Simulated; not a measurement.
**YbPd (Pm-3m): phonon inputs changed**

Aim: a phonon run on YbPd (Pm-3m) at the usual settings, then tests of other inputs against it.

Main program and level: unnamed code; DFT PBEsol, scalar-relativistic, plane waves, PAW.

## 1. Starting point

It takes space group Pm-3m (No. 221, cubic). The conventional cell has a = 3.424 Å, b = 3.424 Å, c = 3.424 Å, α = 90.00°, β = 90.00°, γ = 90.00°. Yb has 8 Pd at 2.97 Å nearest. Pd has 8 Yb at 2.97 Å nearest. Farther neighbours are not listed.

Coordinates:

```cif
data_structure
_symmetry_space_group_name_H-M 'P 1'
_symmetry_Int_Tables_number 1
_cell_length_a 3.4244
_cell_length_b 3.4244
_cell_length_c 3.4244
_cell_angle_alpha 90.000
_cell_angle_beta 90.000
_cell_angle_gamma 90.000
_cell_volume 40.16
loop_
_atom_site_label
_atom_site_type_symbol
_atom_site_fract_x
_atom_site_fract_y
_atom_site_fract_z
_atom_site_occupancy
Yb1 Yb 0.50000 0.50000 0.50000 1
Pd2 Pd 0.00000 0.00000 0.00000 1
```

## 2. Zone-centre response

The cell comes from relaxations at this level that are not shown. The zone centre comes first: it holds the modes that light can see, as far as symmetry allows. No field response is asked, since the mesh shows no gap.

Input file input.yaml:

```yaml
crystal:
  lattice:
    - [3.4243862594, 0.0, 0.0]
    - [0.0, 3.4243862594, 0.0]
    - [0.0, 0.0, 3.4243862594]
  atoms:
    - { symbol: Yb, position: [0.5, 0.5, 0.5] }
    - { symbol: Pd, position: [0.0, 0.0, 0.0] }
kpoints:
  mp_grid: { grid: [12, 12, 12] }
hamiltonian:
  xc: pbesol
scf:
  occupations: { method: methfessel_paxton, width: 0.2 }
output:
  eigenvalues: true
phonons:
  method: dfpt
```

Started as:

```bash
$ dft run input.yaml --threads 8 --pin off --max-ram 14336MiB --backend cpu --events-out ev --progress --plain --runs-dir out
```

Numbers of over 12 decimals in the logs are rounded to 6 here.

The log of the run:

```text
Engine: dft, aarch64-unknown-linux-gnu
Pseudopotentials: kind: paw
Pseudopotential: Yb, paw, valence charge 24, recommended cutoff 420 eV (normal), Yb.paw
Pseudopotential: Pd, paw, valence charge 18, recommended cutoff 420 eV (normal), Pd.paw
Functional definition: PBEsol
  exchange = pbesol_x
  correlation = pbesol_c
Crystal: 2 atoms, lattice volume = 40.156 Å³
Basis set: ecut = 420 eV, 751 PW (Γ), exchange–correlation on 48×48×48 points (8 copies of the dense FFT grid, shifted against one another)
Bands: 26, of which v1, the nominal top of the filled ones, is band 21 counted from 1 (20 counted from 0)
Symmetry: 48 space group operations
k-points: 196 of 1728 (irreducible under 8 space group operations, time reversal used)
Non-local potential: Yb, projectors of the file, l = 0: 3, l = 1: 2, l = 2: 2, l = 3: 3
Non-local potential: Pd, projectors of the file, l = 0: 2, l = 1: 2, l = 2: 2, l = 3: 1
PAW form: soft (Blöchl's): semilocal exchange-correlation on the pseudo side does not see the compensation charge
PAW frozen core: Yb, regenerated for the run's functional, and the local potential with it (the file was generated under x = pbe(κ = 0.804, μ = 0.219515), c = pbe(β = 0.066725))
PAW frozen core: Pd, regenerated for the run's functional, and the local potential with it (the file was generated under x = pbe(κ = 0.804, μ = 0.219515), c = pbe(β = 0.066725))
PAW one-centre angular grid: Yb, 590 points (default); XC on 64 Gauss nodes
PAW one-centre angular grid: Pd, 590 points (default); XC on 64 Gauss nodes
Initial density: superposition of atomic densities (chi_scale 0.1, normalization cell)
Initial wavefunctions: pseudopotential atomic-orbital guess
Functional: x = pbesol(κ = 0.804, μ = 0.123457), c = pbesol(β = 0.046)
SCF iter   1: F=—  HF=-20588.190213 eV  |F-HF|=—  |Δ(HF+E_count)|=         —  Δρ=2.30e-1  dr2=3.21e1  ethr=3.10e-3  ⟨swp⟩=5.2  Hψ=20983  notcnv=0
preconditioner: auto → Kerker (q_TF=auto, 2.749 Å⁻¹)  [metal: Δε(μ)=0.049 eV  Ē_g=9.172 eV  σ=0.200 eV  W_gap=0.20  n_scr=18 (ndim 8)  ℏωp=33.1 eV  f_vac=0.000  D(μ)=0.75/eV (n_scr^D=6)]
SCF iter   2: F=—  HF=-20585.542957 eV  |F-HF|=—  |Δ(HF+E_count)|=    2.65e0  S|Δr|=    0.00e0  Δρ=1.06e-1  dr2=4.87e0  ethr=3.10e-3  ⟨swp⟩=3.0  Hψ=11833  notcnv=0  defer=61
SCF iter   3: F=—  HF=-20584.692215 eV  |F-HF|=—  |Δ(HF+E_count)|=   8.51e-1  S|Δr|=    0.00e0  Δρ=5.35e-2  dr2=9.41e-1  ethr=3.10e-3  ⟨swp⟩=2.3  Hψ=9673  notcnv=0  defer=51
SCF iter   4: F=—  HF=-20584.600836 eV  |F-HF|=—  |Δ(HF+E_count)|=   9.14e-2  S|Δr|=    0.00e0  Δρ=1.17e-2  dr2=4.65e-2  ethr=2.24e-3  ⟨swp⟩=2.2  Hψ=7789  notcnv=0  defer=51
SCF iter   5: F=—  HF=-20584.601909 eV  |F-HF|=—  |Δ(HF+E_count)|=   1.07e-3  S|Δr|=    0.00e0  Δρ=1.08e-2  dr2=3.14e-2  ethr=1.11e-4  ⟨swp⟩=2.0  Hψ=9926  notcnv=0  defer=51
SCF iter   6: F=—  HF=-20584.584446 eV  |F-HF|=—  |Δ(HF+E_count)|=   1.75e-2  S|Δr|=    0.00e0  Δρ=3.13e-3  dr2=4.02e-3  ethr=7.47e-5  ⟨swp⟩=1.2  Hψ=5516  notcnv=0  defer=52
SCF iter   7: F=—  HF=-20584.583731 eV  |F-HF|=—  |Δ(HF+E_count)|=   7.15e-4  S|Δr|=    0.00e0  Δρ=1.27e-3  dr2=3.20e-4  ethr=9.56e-6  ⟨swp⟩=2.0  Hψ=8910  notcnv=0  defer=54
SCF iter   8: F=—  HF=-20584.583800 eV  |F-HF|=—  |Δ(HF+E_count)|=   6.90e-5  S|Δr|=    0.00e0  Δρ=4.80e-4  dr2=1.31e-4  ethr=7.62e-7  ⟨swp⟩=2.9  Hψ=8397  notcnv=0  defer=54
SCF iter   9: F=—  HF=-20584.583801 eV  |F-HF|=—  |Δ(HF+E_count)|=   8.92e-7  S|Δr|=    0.00e0  Δρ=1.56e-4  dr2=1.22e-5  ethr=3.12e-7  ⟨swp⟩=1.1  Hψ=5165  notcnv=0  defer=54
SCF iter  10: F=—  HF=-20584.583800 eV  |F-HF|=—  |Δ(HF+E_count)|=   1.15e-6  S|Δr|=    0.00e0  Δρ=2.99e-5  dr2=3.75e-7  ethr=2.92e-8  ⟨swp⟩=2.1  Hψ=7896  notcnv=0  defer=54
SCF iter  11: F=—  HF=-20584.583801 eV  |F-HF|=—  |Δ(HF+E_count)|=   1.41e-6  S|Δr|=    0.00e0  Δρ=6.75e-6  dr2=1.51e-8  ethr=8.93e-10  ⟨swp⟩=2.2  Hψ=8655  notcnv=0  defer=54
SCF iter  12: F=—  HF=-20584.583801 eV  |F-HF|=—  |Δ(HF+E_count)|=   4.69e-9  S|Δr|=    0.00e0  Δρ=1.94e-6  dr2=1.78e-9  ethr=3.60e-11  ⟨swp⟩=2.1  Hψ=9049  notcnv=0  defer=54
SCF iter  13: F=—  HF=-20584.583801 eV  |F-HF|=—  |Δ(HF+E_count)|=  8.00e-11  S|Δr|=    0.00e0  Δρ=6.25e-7  dr2=1.42e-10  ethr=4.23e-12  ⟨swp⟩=2.3  Hψ=7711  notcnv=0  defer=54
SCF iter  14: F=—  HF=-20584.583801 eV  |F-HF|=—  |Δ(HF+E_count)|=  3.27e-11  S|Δr|=    0.00e0  Δρ=2.12e-7  dr2=1.44e-11  ethr=1.00e-12  ⟨swp⟩=1.2  Hψ=5195  notcnv=0  defer=54
SCF iter  15: F=-20584.583801 eV  HF=-20584.583801 eV  |F-HF|=3.64e-12  |Δ(HF+E_count)|=  7.28e-12  S|Δr|=    0.00e0  Δρ=7.55e-8  dr2=1.87e-12  ethr=1.00e-12  ⟨swp⟩=9.1  Hψ=28656  notcnv=0
SCF 1 converged in 15 iterations: F = -20584.583801 eV  dr2 = 1.87e-12
  greatest PAW one-centre occupation: 0.999 electrons in one spin orbital (limit 2), on the Pd atom at site 1 (counted from 0), in its partial waves of l = 0
DFPT response loops at Γ: preconditioner auto → Kerker (q_TF=auto, 2.749 Å⁻¹) (partly filled bands, converged f_vac=0.000); β = 1.00, the filter's whole step (`scf.mixing.beta` (0.50) is not read by the response loops under this deck's `scf.mixing.preconditioner`; to damp them name `kerker` or `kerker_dos`, under which they read `scf.mixing.beta`, and type it under 1.00, their step now; both keys bind the ground state too); Broyden in place of MSR1
SCF converged after 15 iterations
Stability not checked: this state was not tested for a lower state beside it, because cold or Methfessel-Paxton smearing, or corrected tetrahedra, fill the levels in a way that the test cannot read (fill_not_monotonic; see scf.lower_state_search)
Free energy (F): -20584.583801 eV
Harris-Foulkes:  -20584.583801 eV  (|F-HF|=3.64e-12)
Internal energy: -20584.656191 eV  (E = F + TS)
E sigma→0 (E₀):  -20584.601899 eV
Entropy (-TS):   0.072389 eV (36.195 meV/atom)
Fermi energy:    16.952084 eV
Step filling:    the computed levels leave a gap of 0.0000 eV = 0.0 smearing widths at the electron count; against every level under it full and every level over it empty, smearing changes F+E_penalty+E_count by +53.388 meV and its σ→0 estimate by +35.291 meV
--- Per-component energies (eV) ---
  E_band       = -38.418181
  E_kinetic    = 878.472240
  E_local      = -7249.722533  (includes V_loc(G=0)·N_el)
  E_nonlocal   = 762.336522
  E_hartree    = 3098.621287
  E_xc         = -333.629923
  E_vxc        = -419.029880  (∫ρ·V_xc dr)
  E_paw        = -10916.476760  (= ΣΔE_a)
  E_vpaw       = -207.717258  (= ΣTr[D̂ρ^β])
  E_aug_tail   = 0.000218  (compensation charges beyond the density's cutoff)
  E_ewald      = -6825.688959
  E_core_change = 1.431718  (= ΣΔE_core)
  E_smearing   = 0.072389  (= −TS)
  E_closure    = 0.000000  (closes the sum)
  Σ components = -20584.583801   (vs F -20584.583801, Δ=0.00e0)
--- Band table (eV; the first three rows and the last of 196) ---
  k-point 0: bands = [... 17 lower, 16.7363, 16.7363, 16.7363, 16.7669, 19.7405, 19.7405, 24.4433, 24.4433, ... 1 higher]
  k-point 1: bands = [... 17 lower, 16.7275, 16.7439, 16.7439, 16.7746, 19.6697, 19.7347, 23.5062, 23.5062, ... 1 higher]
  k-point 2: bands = [... 17 lower, 16.7323, 16.7658, 16.7658, 16.7963, 19.4720, 19.5999, 22.4796, 22.4796, ... 1 higher]
  k-point 195: bands = [... 17 lower, 16.7250, 16.7250, 16.7250, 16.7947, 16.7947, 16.7947, 21.8151, 25.7288, ... 1 higher]
--- Phonons (Γ-DFPT): 2 representative perturbations + reference, on 196 of 1728 k-points (Σ response iterations 7) ---
  k mesh reduced under 8 symmetry operations, with k and −k counted as one. Each operation leaves every solved perturbation unchanged. A smaller set is not used because it would not reduce the number of displacements times k-points to solve
  ASR residual: 1.384e-5 → 0.000e0 eV/Å²; symmetrization residual: 2.337e-7 eV/Å²
  ASR residual per site (eV/Å²): 3.90e-6 1.38e-5
  Γ frequencies (cm⁻¹): 0.00 0.00 0.00 116.20 116.20 116.20
  non-analytic LO–TO correction: not included (Born effective charges unavailable; polar crystals: no LO–TO splitting at Γ)
```

Run time: 8.7 s. Hardware: 8 threads of Arm Neoverse V2, shared host; peak memory 0.86 GiB; 57 s of CPU time.

Reading the cycles: dr2 is the Hartree energy of the density residual (eV), the measure of convergence; HF is the Harris–Foulkes estimate of the energy, which meets the free energy F at convergence.

Numbers from this step:

| Property | Result |
| --- | --- |
| volume per atom | 20.08 Å³ |
| gap on the k-mesh | 0 eV |
| sum-rule residual before enforcement | 1.38e-5 eV/Å² |
| point group | m-3m |
| highest optical mode at the zone centre (no LO-TO term) | 116.2 cm⁻¹ |
| lowest optical zone-centre mode | 116.2 cm⁻¹ |

Patterns of degenerate modes are one choice out of their space. Modes at Γ, with each element's share of the kinetic energy:

```csv
mode,frequency (cm⁻¹),symmetry,Yb %,Pd %
1,0.0,acoustic,62,38
2,0.0,acoustic,62,38
3,0.0,acoustic,62,38
4,116.2,T1u,38,62
5,116.2,T1u,38,62
6,116.2,T1u,38,62
```

Displacements in mode 6 (116.2 cm⁻¹), the largest set to 1:
```
Yb1 -0.61  0.00  0.00
Pd2  1.00  0.00  0.00
```

Before it was imposed, the acoustic sum rule was missed by 1.4e-5 eV/Å². Small misses are needed for a sound result but don't prove that mesh and cutoff are converged. The lowest optical mode is real, 116 cm⁻¹.

## 3. Phonons on a q mesh

Stability and thermal properties need the whole zone. Linear response on a 4×4×4 q mesh gives force constants as far as a supercell of that size would.

input.yaml, as its differences from that of step 2:

```diff
@@ -18 +18,8 @@
   method: dfpt
+  qmesh: [4, 4, 4]
+  temperatures: { t_max: 1000, t_step: 50 }
+  qpath:
+    path:
+      - [[0.0, 0.0, 0.0], [0.0, 0.5, 0.0], [0.5, 0.5, 0.0], [0.0, 0.0, 0.0], [0.5, 0.5, 0.5], [0.0, 0.5, 0.0]]
+      - [[0.5, 0.5, 0.5], [0.5, 0.5, 0.0]]
+    npoints: 10
```

The log of the run:

```text
[...]
Crystal: 2 atoms, lattice volume = 40.156 Å³
Basis set: ecut = 420 eV, 751 PW (Γ), exchange–correlation on 48×48×48 points (8 copies of the dense FFT grid, shifted against one another)
Bands: 26, of which v1, the nominal top of the filled ones, is band 21 counted from 1 (20 counted from 0)
Symmetry: 48 space group operations
k-points: 84 of 1728
[...]
SCF iter   1: F=—  HF=-20588.190144 eV  |F-HF|=—  |Δ(HF+E_count)|=         —  Δρ=2.30e-1  dr2=3.21e1  ethr=3.10e-3  ⟨swp⟩=5.2  Hψ=9048  notcnv=0
[...]
SCF iter  15: F=-20584.583801 eV  HF=-20584.583801 eV  |F-HF|=0.00e0  |Δ(HF+E_count)|=  7.28e-12  S|Δr|=    0.00e0  Δρ=8.01e-8  dr2=1.90e-12  ethr=1.00e-12  ⟨swp⟩=9.4  Hψ=12327  notcnv=0
SCF 1 converged in 15 iterations: F = -20584.583801 eV  dr2 = 1.90e-12
[...]
iter 1 solved again at ethr=8.71e-8 eV; its pass at ethr=3.10e-3 eV (dr2=3.66e-5 eV) is discarded
SCF iter   1: F=—  HF=-20584.583802 eV  |F-HF|=—  |Δ(HF+E_count)|=         —  Δρ=1.79e-6  dr2=1.34e-9  ethr=8.71e-8  ⟨swp⟩=4.4  Hψ=17368  notcnv=0
eigensolver tolerance schedule: the retry pair's looser diagonalisation over-reported the residual by 27373.77 of it (diagonalisation noise at 3.34 of the residual, at the tolerance the schedule requests for it); recorded, not acted on — ethr = c·dr2/N_el stays at c = 1.0e-1
[...]
SCF iter   2: F=—  HF=-20584.583801 eV  |F-HF|=—  |Δ(HF+E_count)|=   1.02e-7  S|Δr|=    0.00e0  Δρ=8.76e-7  dr2=2.64e-10  ethr=3.18e-12  ⟨swp⟩=4.4  Hψ=6759  notcnv=0
[...]
SCF iter   5: F=-20584.583801 eV  HF=-20584.583801 eV  |F-HF|=1.09e-11  |Δ(HF+E_count)|=  3.64e-12  S|Δr|=    0.00e0  Δρ=1.53e-7  dr2=8.94e-12  ethr=1.00e-12  ⟨swp⟩=3.1  Hψ=7379  notcnv=0
SCF 2 converged in 5 iterations: F = -20584.583801 eV  dr2 = 8.94e-12
phonons: the bands overlap, so this run is a metal and interpolates without the dipole-dipole term. If the crystal is really an insulator or semiconductor, its LO-TO splitting is missing
NSCF: frozen V_eff on 84 k-points
[...]
DFPT response loops at q = (0, 0, 0) (fractional): preconditioner auto → Kerker (q_TF=auto, 2.749 Å⁻¹) (partly filled bands, converged f_vac=0.000); β = 1.00, the filter's whole step (`scf.mixing.beta` (0.50) is not read by the response loops under this deck's `scf.mixing.preconditioner`; to damp them name `kerker` or `kerker_dos`, under which they read `scf.mixing.beta`, and type it under 1.00, their step now; both keys bind the ground state too); Broyden in place of MSR1
[...]
SCF converged after 15 iterations
[...]
Free energy (F): -20584.583801 eV
[...]
Internal energy: -20584.656191 eV  (E = F + TS)
E sigma→0 (E₀):  -20584.601899 eV
Entropy (-TS):   0.072389 eV (36.195 meV/atom)
Fermi energy:    16.952083 eV
[...]
--- Band table (eV; the first three rows and the last of 84) ---
  k-point 0: bands = [... 17 lower, 16.7363, 16.7363, 16.7363, 16.7669, 19.7405, 19.7405, 24.4433, 24.4433, ... 1 higher]
  k-point 1: bands = [... 17 lower, 16.7275, 16.7439, 16.7439, 16.7746, 19.6697, 19.7347, 23.5062, 23.5062, ... 1 higher]
  k-point 2: bands = [... 17 lower, 16.7323, 16.7658, 16.7658, 16.7963, 19.4720, 19.5999, 22.4796, 22.4796, ... 1 higher]
  k-point 83: bands = [... 17 lower, 16.7250, 16.7250, 16.7250, 16.7947, 16.7947, 16.7947, 21.8151, 25.7288, ... 1 higher]
--- Phonons (Γ-DFPT): 2 representative perturbations + reference (Σ response iterations 7) ---
  ASR residual: 1.313e-5 → 0.000e0 eV/Å²; symmetrization residual: 1.187e-5 eV/Å²
  ASR residual per site (eV/Å²): 1.31e-5 8.25e-6
  Γ frequencies (cm⁻¹): 0.00 0.00 0.00 116.20 116.20 116.20
--- Phonons (arbitrary-q DFPT): 10 irreducible q on the 4×4×4 mesh ---
  q = [0.0000, 0.0000, 0.0000] (star 1, of the zone-centre solve; hermiticity 7.26e-6, symmetrization 5.35e-12): -0.00 -0.00 -0.00 116.20 116.20 116.20
  q = [0.0000, 0.0000, 0.2500] (star 6, 4 solved perturbations in 1848 linear systems a pass and spin channel, the states on 588 of 1728 k-point pairs; hermiticity 2.33e-6, symmetrization 1.64e-12): 40.06 40.06 65.98 107.69 107.69 119.42
[...]
q = [0.0000, 0.2500, -0.5000] (star 12, 6 solved perturbations on 588 of 1728 k-point pairs; hermiticity 6.61e-7, symmetrization 2.60e-8): 50.21 62.69 66.33 96.93 115.02 128.14
[...]
sum rule: each row above includes the acoustic sum rule's correction from the zone centre's row sums; it moved no ω² by more than (0.15 cm⁻¹)²
  mesh force constants: q→R imaginary residual 2.50e-18; ASR residual 1.313e-5 → 0.000e0 eV/Å²; symmetrization residual 3.553e-15 eV/Å²
  interpolated dispersion: 62 rows × 6 modes
  density of states and harmonic sums: on the 20×20×20 q-mesh, interpolated from the force constants of a 4×4×4 supercell (no non-analytic term)
  largest difference from the sums on the solved wave vectors: F 1.50e-2 eV, S 1.91e-5 and C_V 4.01e-6 eV/K
  zero-point energy: 0.032159 eV/cell   skipped modes (ω ≤ 0): 3   left out of the sums: 6.25e-5 of the cell's modes: C_V's classical limit lies that fraction below 3 k_B per atom; for a crystal, a wire or a layer, F and S can be off by more, and a phonons.interpolated_qmesh denser along its periods is the remedy for the sampling
```

The job ended after 4.1 min (8 threads; peak memory 2.7 GiB).

This step gave:

```
sum-rule residual before enforcement                    : 1.31e-5 eV/Å²
lowest frequency on the path                            : 0 cm⁻¹
highest frequency on the path or at a solved wavevector : 129.2 cm⁻¹
mean frequency                                          : 86.5 cm⁻¹
Debye temperature (second moment)                       : 169 K
logarithmic mean frequency                              : 80.6 cm⁻¹
lowest mode on the q mesh (acoustic modes at Γ apart)   : 31.68 cm⁻¹
zero-point energy per atom                              : 16.08 meV
heat capacity at 300 K                                  : 24.55 J/(mol atoms K)
vibrational entropy at 300 K                            : 48.84 J/(mol atoms K)
```

Frequencies (cm⁻¹) solved at each irreducible wavevector; negative means imaginary. Frequencies by wavevector, by row:

```csv
q in reciprocal lattice units,star,mode 1,mode 2,mode 3,mode 4,mode 5,mode 6
0 0 0,1,0,0,0,116.2,116.2,116.2
0 0 0.25,6,40.1,40.1,66,107.7,107.7,119.4
0 0 -0.5,3,64.5,64.5,90.2,94.1,94.1,125.7
0 0.25 0.25,12,31.7,51.5,90.2,100,102.6,121.3
0 0.25 -0.5,12,50.2,62.7,66.3,96.9,115,128.1
0 -0.5 -0.5,3,38.4,38.4,62.3,99,129.2,129.2
0.25 0.25 0.25,8,56.8,56.8,76,107.5,113.4,113.4
0.25 0.25 -0.5,12,51.9,67.7,89.2,93.6,112.8,125.6
0.25 -0.5 -0.5,6,63.2,63.2,90.7,93.9,124,124
-0.5 -0.5 -0.5,1,86.2,86.2,86.2,115.1,115.1,115.1
```

Symmetry leaves 10 wavevectors to solve. The lowest mode among them, the acoustic zeros apart, lies at q = (0, 0.25, 0.25) and is real, 31.7 cm⁻¹.

(Part 1 of 2 ends here.)

[Logs are printed without paths, hosts, clocks, repeated set-up lines and the standing remarks that a program may print on its own settings, such as how far it seeks lower states.]

[Hosts, paths, dates, database ids (printed as entryN), source tags and the programs' standing remarks are cut or masked in the printed files.]
